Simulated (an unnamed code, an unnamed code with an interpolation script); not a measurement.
An input for the unnamed code (Ta2O5 (Pm)):

```yaml
crystal:
  lattice:
    - [6.2273640003, 0.0, 0.0]
    - [0.0, 3.875383, 0.0]
    - [-0.0001327687, 0.0, 7.4248739991]
  atoms:
    - { symbol: Ta, position: [0.002232, 0.0, 0.000283] }
    - { symbol: Ta, position: [0.002759, 0.0, 0.50068] }
    - { symbol: Ta, position: [0.534189, 0.0, 0.250328] }
    - { symbol: Ta, position: [0.470802, 0.0, 0.750313] }
    - { symbol: O, position: [0.008574, 0.5, 0.001155] }
    - { symbol: O, position: [0.008883, 0.5, 0.499089] }
    - { symbol: O, position: [0.56989, 0.5, 0.250488] }
    - { symbol: O, position: [0.441352, 0.5, 0.750515] }
    - { symbol: O, position: [0.318765, 0.0, 0.063494] }
    - { symbol: O, position: [0.880461, 0.0, 0.250437] }
    - { symbol: O, position: [0.695155, 0.0, 0.568296] }
    - { symbol: O, position: [0.320253, 0.0, 0.438689] }
    - { symbol: O, position: [0.127957, 0.0, 0.750441] }
    - { symbol: O, position: [0.693729, 0.0, 0.933793] }
kpoints:
  mp_grid: { grid: [2, 4, 2] }
  band_path:
    path:
      - [0.0, 0.0, 0.0]
      - [0.0, 0.5, 0.0]
      - [0.0, 0.5, 0.5]
      - [0.0, 0.0, 0.5]
      - [0.0, 0.0, 0.0]
      - [-0.5, 0.0, 0.5]
      - [-0.5, 0.5, 0.5]
      - [0.0, 0.5, 0.0]
      - [-0.5, 0.5, 0.0]
      - [-0.5, 0.0, 0.0]
      - [0.0, 0.0, 0.0]
    npoints: 10
hamiltonian:
  xc: hse06
scf:
  occupations: { method: fixed }
  n_extra_bands: 8
output:
  eigenvalues: true
```

```sh
dft run input.yaml --threads 16 --pin off --max-ram 64512MiB --backend cuda --events-out ev --progress --plain --runs-dir out --devices 1 --max-vram 78GiB
```

Q: How long will it take on 1 × NVIDIA GB200 (shared by 2 runs) with 16 threads of Arm Neoverse V2, shared host, and how much memory?

It took 51 s; on shared hardware allow 25 s to 1.7 min. Peak host memory was 1.5 GiB. The sizes that set the cost: 3509 plane waves a state, 12 irreducible k points and 16 SCF cycles.

Exact exchange couples every pair of k points and filled bands, so it costs far more than a semilocal run.

[Paths, hosts, dates, memory and timing lines, banners, echoed tables and standing remarks are left out of the program output.]

[Logs are printed without paths, hosts, clocks, repeated set-up lines and the standing remarks that a program may print on its own settings, such as how far it seeks lower states.]

[Runs of the session that timed out or met a known fault of the program may be left out.]

[Hosts, paths, dates, database ids (printed as entryN), source tags and the programs' standing remarks are cut or masked in the printed files.]
